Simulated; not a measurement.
## Sr_Li in LiF (Fm-3m), charge +1

How does the lattice of LiF (Fm-3m) respond to Sr_Li at charge +1, and which states lie at the filling edge? The model is a cell of 54 host atoms with 1 Li taken out and 1 Sr put in.

Program: an electronic-structure code. Level of theory: plane-wave PAW DFT, PBEsol; relaxation and single points of a defect supercell at fixed charge in a uniform background. Results are calculated unless marked as measured.

### Step 1. The structure

The cell holds 54 atoms: 26 Li, 27 F and 1 Sr. Cell: a = 8.499 Å, b = 8.499 Å, c = 8.499 Å, α = 60.0°, β = 60.0°, γ = 60.0°. It derives from LiF (space group Fm-3m). Nearest the centre at fractional (0.667, 0.667, 0.333): Sr51 at 0.00 Å, F28 at 2.00 Å, F34 at 2.00 Å, F32 at 2.00 Å, F44 at 2.00 Å, F46 at 2.00 Å, F50 at 2.00 Å, Li13 at 2.83 Å. The cell carries charge +1.

Coordinates:

```xyz
54
Lattice="0.0000 6.0099 6.0099 6.0099 0.0000 6.0099 6.0099 6.0099 0.0000" Properties=species:S:1:pos:R:3 pbc="T T T"
Li    0.0000    0.0000    0.0000
F     2.0033    2.0033    2.0033
Li    2.0033    2.0033    0.0000
F     4.0066    4.0066    2.0033
Li    4.0066    4.0066    0.0000
F     6.0099    6.0099    2.0033
Li    2.0033    0.0000    2.0033
F     4.0066    2.0033    4.0066
Li    4.0066    2.0033    2.0033
F     6.0099    4.0066    4.0066
Li    6.0099    4.0066    2.0033
F     8.0132    6.0099    4.0066
Li    4.0066    0.0000    4.0066
F     6.0099    2.0033    6.0099
Li    6.0099    2.0033    4.0066
F     8.0132    4.0066    6.0099
Li    8.0132    4.0066    4.0066
F    10.0165    6.0099    6.0099
Li    0.0000    2.0033    2.0033
F     2.0033    4.0066    4.0066
Li    2.0033    4.0066    2.0033
F     4.0066    6.0099    4.0066
Li    4.0066    6.0099    2.0033
F     6.0099    8.0132    4.0066
Li    2.0033    2.0033    4.0066
F     4.0066    4.0066    6.0099
Li    4.0066    4.0066    4.0066
F     6.0099    6.0099    6.0099
Li    6.0099    6.0099    4.0066
F     8.0132    8.0132    6.0099
Li    4.0066    2.0033    6.0099
F     6.0099    4.0066    8.0132
Li    6.0099    4.0066    6.0099
F     8.0132    6.0099    8.0132
Li    8.0132    6.0099    6.0099
F    10.0165    8.0132    8.0132
Li    0.0000    4.0066    4.0066
F     2.0033    6.0099    6.0099
Li    2.0033    6.0099    4.0066
F     4.0066    8.0132    6.0099
Li    4.0066    8.0132    4.0066
F     6.0099   10.0165    6.0099
Li    2.0033    4.0066    6.0099
F     4.0066    6.0099    8.0132
Li    4.0066    6.0099    6.0099
F     6.0099    8.0132    8.0132
Li    6.0099    8.0132    6.0099
F     8.0132   10.0165    8.0132
Li    4.0066    4.0066    8.0132
F     6.0099    6.0099   10.0165
Sr    6.0099    6.0099    8.0132
F     8.0132    8.0132   10.0165
Li    8.0132    8.0132    8.0132
F    10.0165   10.0165   10.0165
```

Known beforehand: the electronic dielectric constant, 2.09, and the static one, 9.46, from a response run on this crystal (DFPT, PBEsol) at that run's own cell.

The cell's shortest repeat is 8.5 Å.

### Step 2. Relaxation, PBEsol

Random displacements of about 0.05 Å break the site symmetry at the start, so that the relaxation can reach a distorted minimum if there is one. Forces are taken at one point at (¼, ¼, ¼). The cell holds 1 electron fewer than the neutral one, with a uniform background that keeps it neutral on the whole.

Input file qp1.relax/input.yaml:

```yaml
crystal:
  lattice:
    - [0.0, 2.00329385, 2.00329385]
    - [2.00329385, 0.0, 2.00329385]
    - [2.00329385, 2.00329385, 0.0]
  atoms:
    - { symbol: Li, position: [0.0, 0.0, 0.0] }
    - { symbol: F, position: [0.5, 0.5, 0.5] }
  supercell: [3, 3, 3]
  defects: [{ substitution: { at: 50, symbol: Sr } }]
total_charge: 1
basis:
  ecutwfc: 420
  xc_grid: 2
hamiltonian:
  xc: pbesol
  pseudopotentials: { kind: paw, paw: { folder: soft_1 }, xc_functional: pbe }
kpoints:
  mp_grid: { grid: [1, 1, 1], shift: [0.25, 0.25, 0.25] }
scf:
  occupations: { method: fixed }
  max_iter: 100
output:
  forces: true
  charged_corrections: { epsilon: 2.09, static_epsilon: 9.46 }
relax:
  f_tol: 0.02
  max_steps: 80
  random_displacement: { amplitude: 0.05, seed: 3425 }
checkpoint:
  write: "../qp1.relax.run"
  compress: false
  write_wavefunctions: true
  write_every: 100000
```

The run is started by

```
$ dft run input.yaml --threads 4 --pin off --max-ram 7536MiB --backend cpu --events-out ev --progress --plain --runs-dir out
```

Numbers of over 12 decimals in the logs are rounded to 6 here.

The log of the run:

```text
[... repeated set-up lines and file paths are left out, and long positions are rounded to six places ...]
Engine: dft, aarch64-unknown-linux-gnu
Pseudopotentials: kind: paw
Pseudopotential: Li, paw, valence charge 3, recommended cutoff 420 eV (normal), soft_1/Li.paw
Pseudopotential: F, paw, valence charge 7, recommended cutoff 420 eV (normal), soft_1/F.paw
Pseudopotential: Sr, paw, valence charge 10, recommended cutoff 420 eV (normal), soft_1/Sr.paw
Functional definition: PBEsol
  exchange = pbesol_x
  correlation = pbesol_c
Crystal: 54 atoms, lattice volume = 434.138 Å³
Basis set: ecut = 420 eV, 8441 PW (Γ), exchange–correlation on 120×120×120 points (8 copies of the dense FFT grid, shifted against one another)
Bands: 192, of which v1, the nominal top of the filled ones, is band 138 counted from 1 (137 counted from 0)
Symmetry: 1 space group operations
k-points: 1
Non-local potential: Li, projectors of the file, l = 0: 3, l = 1: 2, l = 2: 1
Non-local potential: F, projectors of the file, l = 0: 2, l = 1: 2, l = 2: 1
Non-local potential: Sr, projectors of the file, l = 0: 3, l = 1: 2, l = 2: 2
PAW form: soft (Blöchl's): semilocal exchange-correlation on the pseudo side does not see the compensation charge
PAW frozen core: F, regenerated for the run's functional, and the local potential with it (the file was generated under x = pbe(κ = 0.804, μ = 0.219515), c = pbe(β = 0.066725))
PAW frozen core: Sr, regenerated for the run's functional, and the local potential with it (the file was generated under x = pbe(κ = 0.804, μ = 0.219515), c = pbe(β = 0.066725))
PAW one-centre angular grid: Li, 110 points (default); XC on 64 Gauss nodes
PAW one-centre angular grid: F, 110 points (default); XC on 64 Gauss nodes
PAW one-centre angular grid: Sr, 110 points (default); XC on 64 Gauss nodes
Initial density: superposition of atomic densities (chi_scale 0.1, normalization cell, long waves kept (reshape's long-wave potential 0.25 eV rms))
Initial wavefunctions: pseudopotential atomic-orbital guess
Functional: x = pbesol(κ = 0.804, μ = 0.123457), c = pbesol(β = 0.046)
SCF iter   1: F=—  HF=-30471.014268 eV  |F-HF|=—  |Δ(HF+E_count)|=         —  Δρ=7.26e-2  dr2=2.39e1  ethr=3.10e-3  ⟨swp⟩=6.0  Hψ=715  notcnv=0  defer=51
preconditioner: auto → Resta (q_TF=auto, 2.530 Å⁻¹)  ε∞=2.8  [insulator: Δε(μ)=5.274 eV  Ē_g=19.642 eV  n_scr=112 (ndim 8)  ℏωp=26.6 eV  f_vac=0.000  ε∞_Penn≈2.8]
SCF iter   2: F=—  HF=-30467.493122 eV  |F-HF|=—  |Δ(HF+E_count)|=    3.52e0  Δρ=3.76e-2  dr2=5.45e0  ethr=3.10e-3  ⟨swp⟩=4.0  Hψ=324  notcnv=0  defer=50
SCF iter   3: F=—  HF=-30467.246257 eV  |F-HF|=—  |Δ(HF+E_count)|=   2.47e-1  Δρ=1.64e-2  dr2=7.37e-1  ethr=1.97e-3  ⟨swp⟩=4.0  Hψ=324  notcnv=0  defer=49
SCF iter   4: F=—  HF=-30467.156757 eV  |F-HF|=—  |Δ(HF+E_count)|=   8.95e-2  Δρ=3.90e-3  dr2=4.87e-2  ethr=2.67e-4  ⟨swp⟩=3.0  Hψ=290  notcnv=0  defer=52
SCF iter   5: F=—  HF=-30467.172444 eV  |F-HF|=—  |Δ(HF+E_count)|=   1.57e-2  Δρ=7.87e-4  dr2=1.76e-3  ethr=1.76e-5  ⟨swp⟩=3.0  Hψ=259  notcnv=0  defer=52
SCF iter   6: F=—  HF=-30467.173179 eV  |F-HF|=—  |Δ(HF+E_count)|=   7.35e-4  Δρ=4.81e-4  dr2=5.70e-4  ethr=6.36e-7  ⟨swp⟩=2.0  Hψ=305  notcnv=0  defer=52
SCF iter   7: F=—  HF=-30467.173120 eV  |F-HF|=—  |Δ(HF+E_count)|=   5.90e-5  Δρ=7.45e-5  dr2=2.03e-5  ethr=2.06e-7  ⟨swp⟩=2.0  Hψ=254  notcnv=0  defer=52
SCF iter   8: F=-30467.173131 eV  HF=-30467.173131 eV  |F-HF|=6.10e-8  |Δ(HF+E_count)|=   1.10e-5  Δρ=2.54e-5  dr2=2.26e-6  ethr=3.62e-9  ⟨swp⟩=4.0  Hψ=560  notcnv=0
SCF 1 converged in 8 iterations: F = -30467.173131 eV  dr2 = 2.26e-6
  greatest PAW one-centre occupation: 1.000 electrons in one spin orbital (limit 2), on the Li atom at site 26 (counted from 0), in its partial waves of l = 0
relax step   1: F+E_penalty+E_count = -30467.17313069 eV  Δ(F+E_penalty+E_count) = +0.000e0 eV  max|allowed force component| = 6.308e0 eV/Å  Δτ_max = 0.0000 Å  (8 SCF iters, dr2 threshold 1.00e-5 eV, accepted)
[... the SCF cycles and remarks between the steps are left out from here to the last step ...]
relax step   2: F+E_penalty+E_count = -30470.50536091 eV  Δ(F+E_penalty+E_count) = -3.332e0 eV  max|allowed force component| = 1.191e0 eV/Å  Δτ_max = 0.1829 Å  (6 SCF iters, dr2 threshold 1.00e-4 eV, accepted)
relax step   3: F+E_penalty+E_count = -30471.08419325 eV  Δ(F+E_penalty+E_count) = -5.788e-1 eV  max|allowed force component| = 2.366e-1 eV/Å  Δτ_max = 0.1356 Å  (6 SCF iters, dr2 threshold 8.87e-5 eV, accepted)
relax step   4: F+E_penalty+E_count = -30471.13698744 eV  Δ(F+E_penalty+E_count) = -5.279e-2 eV  max|allowed force component| = 6.632e-2 eV/Å  Δτ_max = 0.0372 Å  (5 SCF iters, dr2 threshold 3.50e-6 eV, accepted)
SCF iter   1: F=—  HF=-30471.137288 eV  |F-HF|=—  |Δ(HF+E_count)|=         —  Δρ=4.12e-4  dr2=2.55e-4  ethr=1.78e-6  ⟨swp⟩=5.0  Hψ=467  notcnv=0  defer=52
SCF iter   2: F=—  HF=-30471.137327 eV  |F-HF|=—  |Δ(HF+E_count)|=   3.88e-5  Δρ=2.08e-4  dr2=6.85e-5  ethr=9.23e-8  ⟨swp⟩=2.0  Hψ=203  notcnv=0  defer=52
SCF iter   3: F=—  HF=-30471.137844 eV  |F-HF|=—  |Δ(HF+E_count)|=   5.17e-4  Δρ=5.32e-5  dr2=7.46e-6  ethr=2.48e-8  ⟨swp⟩=2.0  Hψ=250  notcnv=0  defer=50
SCF iter   4: F=—  HF=-30471.137843 eV  |F-HF|=—  |Δ(HF+E_count)|=   1.65e-6  Δρ=1.11e-5  dr2=4.42e-7  ethr=2.70e-9  ⟨swp⟩=2.0  Hψ=253  notcnv=0  defer=50
SCF iter   5: F=-30471.137843 eV  HF=-30471.137843 eV  |F-HF|=1.12e-8  |Δ(HF+E_count)|=   3.09e-8  Δρ=3.42e-6  dr2=2.50e-8  ethr=3.62e-11  ⟨swp⟩=5.0  Hψ=585  notcnv=0
SCF 5 converged in 5 iterations: F = -30471.137843 eV  dr2 = 2.50e-8
relax step   5: F+E_penalty+E_count = -30471.13784285 eV  Δ(F+E_penalty+E_count) = -8.554e-4 eV  max|allowed force component| = 4.204e-3 eV/Å  Δτ_max = 0.0046 Å  (5 SCF iters, accepted)
NSCF: frozen V_eff on 1 k-points
the band table was solved once a step of the walk had ended and its energy, with any forces and stress, was formed, with the checks that follow a solve (960 applications of the Hamiltonian). They found nothing against the state; [...]
SCF converged after 5 iterations
Free energy (F): -30471.137843 eV
Harris-Foulkes:  -30471.137843 eV  (|F-HF|=1.12e-8)
Internal energy: -30471.137843 eV  (E = F + TS)
E sigma→0 (E₀):  -30471.137843 eV
Fermi energy:    1.665565 eV
--- Per-component energies (eV) ---
  E_band       = -3000.682787
  E_kinetic    = 6050.958156
  E_local      = -17695.245495  (includes V_loc(G=0)·N_el)
  E_nonlocal   = 2096.687440
  E_hartree    = 6062.696166
  E_xc         = -2481.639506
  E_vxc        = -3137.016499  (∫ρ·V_xc dr)
  E_paw        = -8583.254632  (= ΣΔE_a)
  E_vpaw       = -2441.488652  (= ΣTr[D̂ρ^β])
  E_aug_tail   = 0.025754  (compensation charges beyond the density's cutoff)
  E_ewald      = -15922.646026
  E_core_change = 1.280300  (= ΣΔE_core)
  E_smearing   = -0.000000  (= −TS)
  E_closure    = 0.000000  (closes the sum)
  E_deformation_potential = 16.648521  (in the stress; not in F)
  Σ components = -30471.137843   (vs F -30471.137843, Δ=0.00e0)
--- Forces (eV/Å), atoms counted from 1 ---
  atom   1  Li     0.00053041     0.00153986    -0.00204268
  atom   2  F      0.00058944     0.00111705    -0.00015441
  [... 25 atoms left out ...]
  atom  28  F      0.00099483    -0.00011433    -0.00330609
  [... 3 atoms left out ...]
  atom  32  F     -0.00120868    -0.00420460    -0.00038876
  [... 1 atom left out ...]
  atom  34  F      0.00410472    -0.00154471    -0.00040926
  atom  35  Li    -0.00083447    -0.00007725     0.00095180
  [... 8 atoms left out ...]
  atom  44  F     -0.00404435    -0.00083331     0.00015446
  [... 1 atom left out ...]
  atom  46  F      0.00041338     0.00414898    -0.00017007
  atom  47  Li    -0.00033349    -0.00026122     0.00011445
  [... 2 atoms left out ...]
  atom  50  F     -0.00126557    -0.00214764     0.00272452
  atom  51  Sr    -0.00022025     0.00041778     0.00229978
  [... 1 atom left out ...]
  atom  53  Li    -0.00008962     0.00006126    -0.00001009
  [... 1 atom left out ...]
  max |Σ_I F_I| component: 9.25e-5 eV/Å
--- Charged-cell corrections in eV (Makov–Payne, q = +1.000 e, ε = 9.460) ---
  F (periodic)     = -30471.137843  (uncorrected; the corrections below are reported, never added to it)
  E_corr1          = +0.290309  (monopole, q²α_M/2εL)
  F Makov-Payne    = -30470.847533  (F + E_corr1; no measured alignment; for a localised charge, not one spread in a band: unchecked)
  no potential alignment in this run, which stands beside a crystal: run the host's input off dft write-host-input, and read the two finished runs by dft place-levels (neither reads a slab, a wire or a sheet, whose cell leaves a vacuum)
--- Band table (eV) ---
  k-point 0: bands = ["-38.5025", "-38.4857", "-38.4846", "-38.4841", [... 184 left out ...] "18.6699", "18.8291", "18.8415", "18.8418"]
--- Relaxed structure (5 steps of the walk, 5 accepted, 0 SCFs on fresh bases) ---
  F+E_penalty+E_count = -30471.13784285 eV   max|allowed force component| = 4.204e-3 eV/Å
  atoms:
    - { symbol: Li, position: [0.004648, 0.004322, -0.003795] }
    - { symbol: F, position: [0.166210, 0.165925, 0.167625] }
    [... 25 atoms left out ...]
    - { symbol: F, position: [0.480243, 0.479741, 0.521044] }
    [... 3 atoms left out ...]
    - { symbol: F, position: [0.480167, 0.852376, 0.148638] }
    [... 1 atom left out ...]
    - { symbol: F, position: [0.480063, 0.851779, 0.520773] }
    - { symbol: Li, position: [0.316409, 0.665850, 0.684559] }
    [... 8 atoms left out ...]
    - { symbol: F, position: [0.852650, 0.479849, 0.148674] }
    [... 1 atom left out ...]
    - { symbol: F, position: [0.852232, 0.479581, 0.520594] }
    - { symbol: Li, position: [0.666229, 0.316077, 0.684476] }
    [... 2 atoms left out ...]
    - { symbol: F, position: [0.852258, 0.851768, 0.148598] }
    - { symbol: Sr, position: [0.666079, 0.665857, 0.334677] }
    [... 1 atom left out ...]
    - { symbol: Li, position: [0.666180, 0.665907, 0.684478] }
    [... 1 atom left out ...]
```

Elapsed: 19 s, on 4 threads of Arm Neoverse V1, shared host; peak memory 0.82 GiB; 68 s of CPU time.

Step by step:

```
step  energy less that of the first step (eV)  largest force component (eV/Å)
   1                                   0.0000                          6.3081
   2                                  -3.3322                          1.1914
   3                                  -3.9111                          0.2366
   4                                  -3.9639                          0.0663
   5                                  -3.9647                          0.0042
```

The atoms that moved most (Å, from the sites as typed, ahead of the random displacement, the mean shift of all atoms taken out):

```
atom      dx      dy      dz  length
 F28   0.001   0.002  -0.233   0.233
 F32   0.003  -0.233   0.003   0.233
 F44  -0.233   0.002   0.002   0.233
 F34   0.232  -0.001  -0.002   0.232
 F50  -0.001   0.000   0.232   0.232
 F46  -0.002   0.232  -0.002   0.232
Li33   0.000  -0.100  -0.100   0.141
Li45  -0.100   0.001  -0.100   0.141
```

The largest force component ends at 0.0042 eV/Å, within the tolerance of 0.02 eV/Å. The energy fell by 3.96 eV, counted from the randomly displaced start.

Neighbours of Sr51 at the end:

```
atom  distance (Å)
 F32         2.235
 F28         2.235
 F44         2.236
 F34         2.236
 F46         2.236
 F50         2.236
Li33         2.973
Li35         2.973
Li21         2.973
Li37         2.973
Li47         2.973
Li49         2.973
Li45         2.973
Li13         2.973
 Li9         2.973
Li39         2.974
```

(Continued in part 2 of 2.)

[Logs are printed without paths, hosts, clocks, repeated set-up lines and the standing remarks that a program may print on its own settings, such as how far it seeks lower states.]

[Hosts, paths, dates, database ids (printed as entryN), source tags and the programs' standing remarks are cut or masked in the printed files.]

[A defect's name tells the site on which it was built; relaxed atoms can leave that site.]

[For some hosts the program warned that the k-mesh of the response run may be too coarse for force constants and the static dielectric constant; such warnings are not shown here.]
